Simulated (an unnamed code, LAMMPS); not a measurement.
# Electronic structure of glassy 63SiO2-14B2O3-11Na2O-11CaO (mol %) (111 atoms)

Aim: energy, forces, charges and density of states of glassy 63SiO2-14B2O3-11Na2O-11CaO (mol %) (111 atoms) at a fixed geometry.

Main program and level: unnamed code; Kohn-Sham DFT, PBEsol, PAW (set soft_2), plane waves.

**1. The starting structure**

The cell holds 111 atoms: 22 Si, 10 B, 8 Na, 4 Ca and 67 O. Its edges and angles: a = 11.311 Å, b = 11.311 Å, c = 11.311 Å, α = 90.0°, β = 90.0°, γ = 90.0°. 111 atoms (22 Si, 10 B, 8 Na, 4 Ca, 67 O) placed at random at 2.33 g/cm³, melted at 3000 K for 20 ps at fixed volume with the Buckingham and Coulomb pair potential of Guillot and Sator (Geochim. Cosmochim. Acta 71, 1249 (2007)) with the boron terms of Wang et al. (J. Non-Cryst. Solids 498, 294 (2018)). Quenched from 3000 K to 300 K at 30 K/ps and fixed volume, held 10 ps at zero pressure.

Limits known from the start: The quench rate of 30 K/ps is many orders above laboratory rates, so the cell is likely richer in defects and strain than a real sample. The network of bonds at the start is that of the classical potential that made the cell, and needn't be the one that DFT or experiment would give. Sampling is at Γ alone, for a cell whose shortest periodic width is 11 Å.

**2. Making the structure**

A classical potential supplies the starting structure, since it reaches far longer times than DFT.

This step: classical MD, Buckingham and Coulomb pair potential of Guillot and Sator (Geochim. Cosmochim. Acta 71, 1249 (2007)) with the boron terms of Wang et al. (J. Non-Cryst. Solids 498, 294 (2018)) (LAMMPS 22 Jul 2025 - Update 4).

File in.lmp:

```
# melt-quench of Si22B10Na8Ca4O67
units metal
atom_style charge
boundary p p p
region box block 0 11.5178 0 11.5178 0 11.5178
create_box 5 box
mass 1 28.0850   # Si
mass 2 10.8100   # B
mass 3 22.9898   # Na
mass 4 40.0780   # Ca
mass 5 15.9990   # O
create_atoms 1 random 22 97816 NULL overlap 1.5 maxtry 2000
create_atoms 2 random 10 97823 NULL overlap 1.5 maxtry 2000
create_atoms 3 random 8 97830 NULL overlap 1.5 maxtry 2000
create_atoms 4 random 4 97837 NULL overlap 1.5 maxtry 2000
create_atoms 5 random 67 97844 NULL overlap 1.5 maxtry 2000
pair_style buck/coul/long 9.0
pair_coeff * * 0.0 1.0 0.0
pair_coeff 1 5 50306.10 0.161 46.2978   # Si-O
pair_coeff 2 5 206941.81 0.124 35.0018   # B-O
pair_coeff 3 5 120303.80 0.17 0   # Na-O
pair_coeff 4 5 155667.70 0.178 42.2597   # Ca-O
pair_coeff 5 5 9022.79 0.265 85.0921   # O-O
pair_coeff 2 2 484.40 0.35 0.0   # B-B
pair_coeff 1 2 337.70 0.29 0.0   # Si-B
set type 1 charge 1.89
set type 2 charge 1.4175
set type 3 charge 0.4725
set type 4 charge 0.945
set type 5 charge -0.945
kspace_style pppm 1.0e-4
neigh_modify delay 0 every 1 check yes
thermo_style custom step time temp pe press density
thermo_modify norm yes
# [... 17 lines left out ...]
fix md all nvt temp 3000 300 0.1
run 90000 post no
unfix md
thermo 3333
fix md all npt temp 300 300 0.1 iso 0 0 1
run 10000 post no
unfix md
write_dump all custom glass.dump id type xs ys zs modify sort id
```

On the command line:

```sh
$ lmp -in in.lmp -log none -nocite
```

Numbers of over 12 decimals in the logs are rounded to 6 here.

Output:

```text
LAMMPS (22 Jul 2025 - Update 4)
Created orthogonal box = (0 0 0) to (11.5178 11.5178 11.5178)
Created 22 atoms
Created 10 atoms
Created 8 atoms
Created 4 atoms
Created 67 atoms
PPPM initialization ...
  G vector (1/distance) = 0.33002151
  grid = 10 10 10
  estimated relative force accuracy = 5.5309723e-05
   Step          Time           Temp          PotEng         Press         Density
         0   0              0              4.1614738      1498562.9      2.3280214
       100   0.1            0             -10.25449      -14656.515      2.3280214
       113   0.113          0             -10.276502     -14108.898      2.3280214
Minimization stats:
  Stopping criterion = energy tolerance
  Energy initial, next-to-last, final =
      4.16147383176347   -10.275564541056  -10.2765018373608
  Force two-norm initial, final = 524.8134 3.8269962
  Iterations, force evaluations = 113 180
[... 7 lines left out ...]
      3333   3.333          2791.5659     -10.071575      10840.519      2.3280214
      6666   6.666          2978.4585     -10.051131      5747.4812      2.3280214
      9999   9.999          3949.4073     -9.9713134     -6209.2473      2.3280214
     13332   13.332         2864.2994     -10.095534      14265.447      2.3280214
     16665   16.665         3175.7779     -10.004784     -300.21469      2.3280214
[... 2 lines left out ...]
   Step          Time           Temp          PotEng         Press         Density
[... 12 lines left out ...]
   Step          Time           Temp          PotEng         Press         Density
[... 1 line left out ...]
    113322   113.322        280.85693     -10.467635     -5475.7952      2.4406499
    116655   116.655        281.61522     -10.465781      1190.7319      2.4486267
    119988   119.988        283.30368     -10.471232     -7882.188       2.4281033
    121000   121            285.14557     -10.468446      5077.4523      2.4579617
```

**3. Plane-wave single point**

The electrons are solved once, with the atoms held.

File input.yaml:

```yaml
crystal:
  lattice:
    - [11.31115, 0.0, 0.0]
    - [0.0, 11.31115, 0.0]
    - [0.0, 0.0, 11.31115]
  atoms:
    - { symbol: Si, position: [0.31972, 0.72005, 0.1937] }
    - { symbol: Si, position: [0.93183, 0.79786, 0.22218] }
    - { symbol: Si, position: [0.99718, 0.8081, 0.9501] }
    - { symbol: Si, position: [0.06293, 0.96813, 0.65726] }
    - { symbol: Si, position: [0.40419, 0.60529, 0.77546] }
    - { symbol: Si, position: [0.52773, 0.82177, 0.3542] }
    - { symbol: Si, position: [0.56864, 0.48239, 0.21968] }
    - { symbol: Si, position: [0.83052, 0.19276, 0.5563] }
    - { symbol: Si, position: [0.81792, 0.60609, 0.545] }
    - { symbol: Si, position: [0.13921, 0.88611, 0.39891] }
    - { symbol: Si, position: [0.07121, 0.48925, 0.52331] }
    - { symbol: Si, position: [0.6042, 0.08929, 0.78847] }
    - { symbol: Si, position: [0.03206, 0.22096, 0.36608] }
    - { symbol: Si, position: [0.30237, 0.28869, 0.36903] }
    - { symbol: Si, position: [0.22713, 0.47679, 0.17474] }
    - { symbol: Si, position: [0.22984, 0.81181, 0.83768] }
    - { symbol: Si, position: [0.27224, 0.12549, 0.6682] }
    - { symbol: Si, position: [0.05596, 0.06865, 0.01476] }
    - { symbol: Si, position: [0.24129, 0.37748, 0.69445] }
    - { symbol: Si, position: [0.89136, 0.07239, 0.22036] }
    - { symbol: Si, position: [0.34552, 0.03743, 0.40999] }
    - { symbol: Si, position: [0.50038, 0.59476, 0.46604] }
    - { symbol: B, position: [0.25742, 0.95924, 0.14541] }
    - { symbol: B, position: [0.40041, 0.55688, 0.0239] }
    - { symbol: B, position: [0.38918, 0.98784, 0.85579] }
    - { symbol: B, position: [0.61417, 0.5355, 0.66914] }
    - { symbol: B, position: [0.08546, 0.29731, 0.89607] }
    - { symbol: B, position: [0.84045, 0.05483, 0.7353] }
    - { symbol: B, position: [0.25374, 0.67729, 0.491] }
    - { symbol: B, position: [0.64076, 0.35234, 0.83879] }
    - { symbol: B, position: [0.00567, 0.43544, 0.26399] }
    - { symbol: B, position: [0.80041, 0.58676, 0.29349] }
    - { symbol: Na, position: [0.88009, 0.4889, 0.79263] }
    - { symbol: Na, position: [0.33471, 0.22657, 0.06776] }
    - { symbol: Na, position: [0.52575, 0.88313, 0.05455] }
    - { symbol: Na, position: [0.67854, 0.60055, 0.96] }
    - { symbol: Na, position: [0.62611, 0.0954, 0.40706] }
    - { symbol: Na, position: [0.5476, 0.13776, 0.21503] }
    - { symbol: Na, position: [0.1258, 0.53124, 0.919] }
    - { symbol: Na, position: [0.75311, 0.80293, 0.72326] }
    - { symbol: Ca, position: [0.82279, 0.88348, 0.40776] }
    - { symbol: Ca, position: [0.75919, 0.35351, 0.33889] }
    - { symbol: Ca, position: [0.85064, 0.34442, 0.07274] }
    - { symbol: Ca, position: [0.52514, 0.29968, 0.58368] }
    - { symbol: O, position: [0.77635, 0.15397, 0.24714] }
    - { symbol: O, position: [0.32153, 0.49482, 0.71009] }
    - { symbol: O, position: [0.70175, 0.55521, 0.22146] }
    - { symbol: O, position: [0.09472, 0.17951, 0.93782] }
    - { symbol: O, position: [0.16699, 0.03476, 0.10243] }
    - { symbol: O, position: [0.22952, 0.78906, 0.44859] }
    - { symbol: O, position: [0.31716, 0.71706, 0.77129] }
    - { symbol: O, position: [0.07021, 0.94488, 0.51605] }
    - { symbol: O, position: [0.31933, 0.25944, 0.66231] }
    - { symbol: O, position: [0.84106, 0.70559, 0.28112] }
    - { symbol: O, position: [0.97368, 0.30858, 0.26539] }
    - { symbol: O, position: [0.14444, 0.88354, 0.74026] }
    - { symbol: O, position: [0.69967, 0.38453, 0.94237] }
    - { symbol: O, position: [0.43554, 0.55603, 0.90498] }
    - { symbol: O, position: [0.45785, 0.94451, 0.40162] }
    - { symbol: O, position: [0.08359, 0.46225, 0.16475] }
    - { symbol: O, position: [0.12494, 0.74215, 0.91728] }
    - { symbol: O, position: [0.94124, 0.53352, 0.57611] }
    - { symbol: O, position: [0.36839, 0.62999, 0.50038] }
    - { symbol: O, position: [0.42966, 0.75611, 0.27363] }
    - { symbol: O, position: [0.55551, 0.10102, 0.65485] }
    - { symbol: O, position: [0.73274, 0.02241, 0.78987] }
    - { symbol: O, position: [0.1713, 0.34173, 0.81993] }
    - { symbol: O, position: [0.00251, 0.0897, 0.31401] }
    - { symbol: O, position: [0.60626, 0.23177, 0.8235] }
    - { symbol: O, position: [0.89644, 0.50151, 0.25555] }
    - { symbol: O, position: [0.5314, 0.62584, 0.72239] }
    - { symbol: O, position: [0.38658, 0.17046, 0.35565] }
    - { symbol: O, position: [0.1288, 0.10219, 0.67014] }
    - { symbol: O, position: [0.26883, 0.36128, 0.24594] }
    - { symbol: O, position: [0.29204, 0.4886, 0.04687] }
    - { symbol: O, position: [0.89453, 0.75729, 0.86892] }
    - { symbol: O, position: [0.17382, 0.23301, 0.40076] }
    - { symbol: O, position: [0.06497, 0.45398, 0.38193] }
    [... 27 atom lines left out ...]
    - { symbol: O, position: [0.36228, 0.37259, 0.45909] }
    - { symbol: O, position: [0.01554, 0.95126, 0.94413] }
    - { symbol: O, position: [0.73062, 0.28709, 0.53177] }
    - { symbol: O, position: [0.32578, 0.89496, 0.90414] }
    - { symbol: O, position: [0.32369, 0.06985, 0.79328] }
    - { symbol: O, position: [0.04008, 0.82826, 0.31586] }
kpoints:
  mp_grid: { grid: [1, 1, 1] }
hamiltonian:
  xc: pbesol
scf:
  occupations: { method: fixed }
output:
  forces: true
  stress: true
  populations: true
  dos:
    method: { smearing: { sigma: 0.1 } }
    de: 0.1
    projected: { site_lists: { B: [B], Ca: [Ca], Na: [Na], O: [O], Si: [Si] } }
  eigenvalues: true
  write_density: true
  write_potential: true
  volumetric_format: npy
```

On the command line:

```sh
$ dft run input.yaml --threads 8 --pin off --max-ram 15872MiB --backend cpu --events-out ev --progress --plain --runs-dir out
```

Output:

```text
Engine: dft, x86_64-unknown-linux-gnu
Pseudopotentials: kind: paw
Pseudopotential: Si, paw, valence charge 4, recommended cutoff 420 eV (normal), Si.paw
Pseudopotential: B, paw, valence charge 3, recommended cutoff 420 eV (normal), B.paw
Pseudopotential: Na, paw, valence charge 9, recommended cutoff 420 eV (normal), Na.paw
Pseudopotential: Ca, paw, valence charge 10, recommended cutoff 420 eV (normal), Ca.paw
Pseudopotential: O, paw, valence charge 6, recommended cutoff 420 eV (normal), O.paw
[... 3 lines on functional and potentials left out ...]
Crystal: 111 atoms, lattice volume = 1447.172 Å³
Basis set: ecut = 420 eV, 28353 PW (Γ), exchange–correlation on 160×160×160 points (8 copies of the dense FFT grid, shifted against one another)
Bands: 427, of which v1, the nominal top of the filled ones, is band 316 counted from 1 (315 counted from 0)
Symmetry: 1 space group operations
Space group: P1 (ITA 1), of the structure as read, at distance tolerance 1.1e-4 Å
k-points: 1
[... 16 lines on functional and potentials left out ...]
Initial density: superposition of atomic densities (neutral atoms: chi_scale 0, normalization atom), corrected by the library's trained network
Initial wavefunctions: pseudopotential atomic-orbital guess
Functional: x = pbesol(κ = 0.804, μ = 0.123457), c = pbesol(β = 0.046)
SCF iter   1: F=—  HF=-71869.703881 eV  |F-HF|=—  |Δ(HF+E_count)|=         —  Δρ=1.13e-2  dr2=1.47e0  ethr=1.77e-3  ⟨swp⟩=5.0  Hψ=1582  notcnv=0  defer=109
preconditioner: auto → Resta (q_TF=auto, 2.376 Å⁻¹)  ε∞=3.0  [insulator: Δε(μ)=2.939 eV  Ē_g=17.007 eV  n_scr=340 (ndim 8)  ℏωp=24.1 eV  f_vac=0.160  ε∞_Penn≈3.0]
SCF iter   2: F=—  HF=-71869.291200 eV  |F-HF|=—  |Δ(HF+E_count)|=   4.13e-1  Δρ=2.20e-3  dr2=5.58e-2  ethr=2.33e-4  ⟨swp⟩=2.0  Hψ=701  notcnv=0  defer=109
SCF iter   3: F=—  HF=-71869.287387 eV  |F-HF|=—  |Δ(HF+E_count)|=   3.81e-3  Δρ=9.49e-4  dr2=1.56e-2  ethr=8.83e-6  ⟨swp⟩=3.0  Hψ=543  notcnv=0  defer=109
SCF iter   4: F=—  HF=-71869.289092 eV  |F-HF|=—  |Δ(HF+E_count)|=   1.71e-3  Δρ=6.99e-4  dr2=7.44e-3  ethr=2.47e-6  ⟨swp⟩=2.0  Hψ=537  notcnv=0  defer=109
SCF iter   5: F=—  HF=-71869.288696 eV  |F-HF|=—  |Δ(HF+E_count)|=   3.96e-4  Δρ=1.45e-4  dr2=5.80e-4  ethr=1.18e-6  ⟨swp⟩=2.0  Hψ=533  notcnv=0  defer=109
SCF iter   6: F=—  HF=-71869.288985 eV  |F-HF|=—  |Δ(HF+E_count)|=   2.89e-4  Δρ=7.86e-5  dr2=1.05e-4  ethr=9.18e-8  ⟨swp⟩=2.0  Hψ=626  notcnv=0  defer=109
SCF iter   7: F=—  HF=-71869.288998 eV  |F-HF|=—  |Δ(HF+E_count)|=   1.24e-5  Δρ=2.91e-5  dr2=1.61e-5  ethr=1.67e-8  ⟨swp⟩=2.0  Hψ=623  notcnv=0  defer=109
SCF iter   8: F=—  HF=-71869.286777 eV  |F-HF|=—  |Δ(HF+E_count)|=   2.22e-3  Δρ=1.23e-5  dr2=2.96e-6  ethr=2.55e-9  ⟨swp⟩=2.0  Hψ=744  notcnv=0  defer=109
SCF iter   9: F=—  HF=-71869.286780 eV  |F-HF|=—  |Δ(HF+E_count)|=   3.27e-6  Δρ=6.58e-6  dr2=6.54e-7  ethr=4.68e-10  ⟨swp⟩=2.0  Hψ=624  notcnv=0  defer=109
SCF iter  10: F=—  HF=-71869.286781 eV  |F-HF|=—  |Δ(HF+E_count)|=   6.24e-7  Δρ=2.37e-6  dr2=1.00e-7  ethr=1.58e-11  ⟨swp⟩=21.0  Hψ=4450  notcnv=0
SCF iter  11: F=-71869.286781 eV  HF=-71869.286781 eV  |F-HF|=1.68e-8  |Δ(HF+E_count)|=   1.42e-7  Δρ=1.08e-6  dr2=1.74e-8  ethr=1.58e-11  ⟨swp⟩=9.0  Hψ=2625  notcnv=0
SCF 1 converged in 11 iterations: F = -71869.286781 eV  dr2 = 1.74e-8
  greatest PAW one-centre occupation: 0.999 electrons in one spin orbital (limit 2), on the Na atom at site 38 (counted from 0), in its partial waves of l = 0
SCF converged after 11 iterations
Free energy (F): -71869.286781 eV
Harris-Foulkes:  -71869.286781 eV  (|F-HF|=1.68e-8)
Internal energy: -71869.286781 eV  (E = F + TS)
E sigma→0 (E₀):  -71869.286781 eV
Fermi energy:    3.817290 eV
--- Per-component energies (eV) ---
  E_band       = -4473.512488
  E_kinetic    = 15410.674697
  E_local      = -49790.108619  (includes V_loc(G=0)·N_el)
  E_nonlocal   = 5069.371906
  E_hartree    = 18364.198734
  E_xc         = -7275.303582
  E_vxc        = -8781.235145  (∫ρ·V_xc dr)
  E_paw        = -27369.429991  (= ΣΔE_a)
  E_vpaw       = -3110.781917  (= ΣTr[D̂ρ^β])
  E_aug_tail   = 0.169977  (compensation charges beyond the density's cutoff)
  E_ewald      = -26282.978364
  E_core_change = 4.118461  (= ΣΔE_core)
  E_smearing   = -0.000000  (= −TS)
  E_closure    = -0.000000  (closes the sum)
  Σ components = -71869.286781   (vs F -71869.286781, Δ=0.00e0)
--- Forces (eV/Å), atoms counted from 1 ---
  atom   1  Si    -0.69643270     0.13017843    -1.89407908
  atom   2  Si     1.54437709    -0.03014010    -1.72612368
  atom   3  Si    -1.21306868    -0.56997632    -0.48910969
  atom   4  Si     1.73201812     1.72299750    -0.01292446
  atom   5  Si    -1.49965389    -2.47220318     0.13465974
  atom   6  Si     0.20436469     1.49259438    -0.86186500
  atom   7  Si     0.39460351     1.01104088     0.48317719
  atom   8  Si     0.07213720    -2.50073725    -1.16359134
  atom   9  Si     1.92432471     2.51243933    -1.23679952
  atom  10  Si    -0.45579193     0.60902818     1.54167727
  atom  11  Si    -0.19554792     2.55060141    -2.89716087
  atom  12  Si    -1.28359435     2.32104407    -3.69519681
  atom  13  Si     0.52440388     0.22513514     1.19618775
  atom  14  Si    -0.85096697     1.87599419     0.14656567
[...]
atom 110  O      0.26509085    -0.06154945    -0.40204579
  atom 111  O     -0.85153025    -0.42901195    -0.28102386
  max |Σ_I F_I| component: 6.83e-5 eV/Å
--- Stress (GPa, compression-positive) ---
       -4.130915      -1.019403      -0.750119
       -1.019401      -3.355979       0.254690
       -0.750120       0.254691      -0.377350
  P = ⅓ Tr σ = -2.6214 GPa (-26.214 kbar)
--- Band table (eV) ---
  k-point 0: bands = ["-47.6987", "-47.6048", "-47.3626", "-47.2691", [... 411 levels ...], "13.2951", "13.3238", "13.3477", "13.3900", "13.4217", "13.4632", "13.5062", "13.5690", "13.6074", "13.6346", "13.7013", "13.7373"]
--- Löwdin populations: 111 sites ---
  site symbol       q [e]
     0     Si      2.2971
     1     Si      2.2995
     2     Si      2.3315
[...]
110      O      6.7698
  spilling = 0.011612 (of n_electrons = 632.000000)
```

Wall time 25 s (8 threads of AMD EPYC 7R43, shared host); peak memory 2.2 GiB.

In the SCF lines HF is the Harris–Foulkes energy and dr2 the Hartree energy of the density residual, in eV; the loop may stop once dr2 is under the threshold and the program's other checks hold. Hψ counts applications of the Hamiltonian.

The run gave:

```
free energy                                      : -71869.2868 eV
free energy per atom                             : -647.4711 eV/atom
SCF cycles                                       : 11
pressure                                         : -2.621 GPa
r.m.s. force component                           : 0.9881 eV/Å
longest force                                    : 4.549 eV/Å
Fermi energy                                     : 3.817 eV
gap (highest filled to lowest empty level) : 2.986 eV
spilling of the projection                       : 0.01161
```

Length of the force by element:

| element | coordination | atoms | mean length of the force (eV/Å) | spread | least | most |
| --- | --- | --- | --- | --- | --- | --- |
| B | all | 10 | 2.03 | 0.494 | 1.13 | 2.84 |
| Ca | all | 4 | 1.23 | 0.947 | 0.444 | 2.82 |
| Na | all | 8 | 0.752 | 0.296 | 0.439 | 1.45 |
| O | all | 67 | 1.24 | 0.635 | 0.180 | 2.98 |
| Si | all | 22 | 2.32 | 0.890 | 1.19 | 4.55 |

Löwdin charges by element (they lack the spilled electrons, 0.066 e an atom on average):

| element | coordination | atoms | mean charge (e) | spread | least | most |
| --- | --- | --- | --- | --- | --- | --- |
| B | all | 10 | 0.574 | 0.0485 | 0.514 | 0.655 |
| Ca | all | 4 | 1.77 | 0.0088 | 1.77 | 1.79 |
| Na | all | 8 | 0.812 | 0.0249 | 0.762 | 0.848 |
| O | all | 67 | -0.736 | 0.125 | -1.01 | -0.476 |
| Si | all | 22 | 1.70 | 0.0437 | 1.60 | 1.76 |

Density of states as counts of states in windows of 1 eV (from the Fermi level), total and the larger projections:

| from (eV) | to (eV) | total | O p | Si p |
| --- | --- | --- | --- | --- |
| -10 | -9 | 15.3 | 10.3 | 0.7 |
| -9 | -8 | 20.7 | 14.4 | 1.7 |
| -8 | -7 | 29.9 | 21.7 | 3.8 |
| -7 | -6 | 32.7 | 24.3 | 4.7 |
| -6 | -5 | 21.5 | 16.6 | 1.3 |
| -5 | -4 | 52.6 | 43.6 | 3.3 |
| -4 | -3 | 59.8 | 53.2 | 2.3 |
| -3 | -2 | 74.7 | 69.6 | 1.6 |
| -2 | -1 | 49.9 | 47.4 | 0.6 |
| -1 | 0 | 35.8 | 33.9 | 0.7 |
| 0 | 1 | 0.8 | 0.7 | 0.0 |
| 1 | 2 | 0.0 | 0.0 | 0.0 |
| 2 | 3 | 1.5 | 0.1 | 0.0 |
| 3 | 4 | 2.6 | 0.2 | 0.1 |
| 4 | 5 | 12.1 | 1.0 | 0.7 |

With fixed occupations the program's Fermi level is the highest filled level; weight inside the gap is the broadening of levels at its edges.

Between -26 and -10 eV lie 214 more states.

The levels nearest the highest filled one (over half full), pooled over k-points and spins:

| level less the highest filled one (eV) | occupation |
| --- | --- |
| -0.337 | 2 |
| -0.316 | 2 |
| -0.294 | 2 |
| -0.134 | 2 |
| -0.0716 | 2 |
| 0 | 2 |
| 2.99 | 0 |
| 3.89 | 0 |
| 4.14 | 0 |
| 4.52 | 0 |
| 4.58 | 0 |
| 4.73 | 0 |

(Continued in part 2 of 2.)

[Logs are printed without paths, hosts, clocks, repeated set-up lines and the standing remarks that a program may print on its own settings, such as how far it seeks lower states.]

[Hosts, paths, dates, database ids (printed as entryN), source tags and the programs' standing remarks are cut or masked in the printed files.]
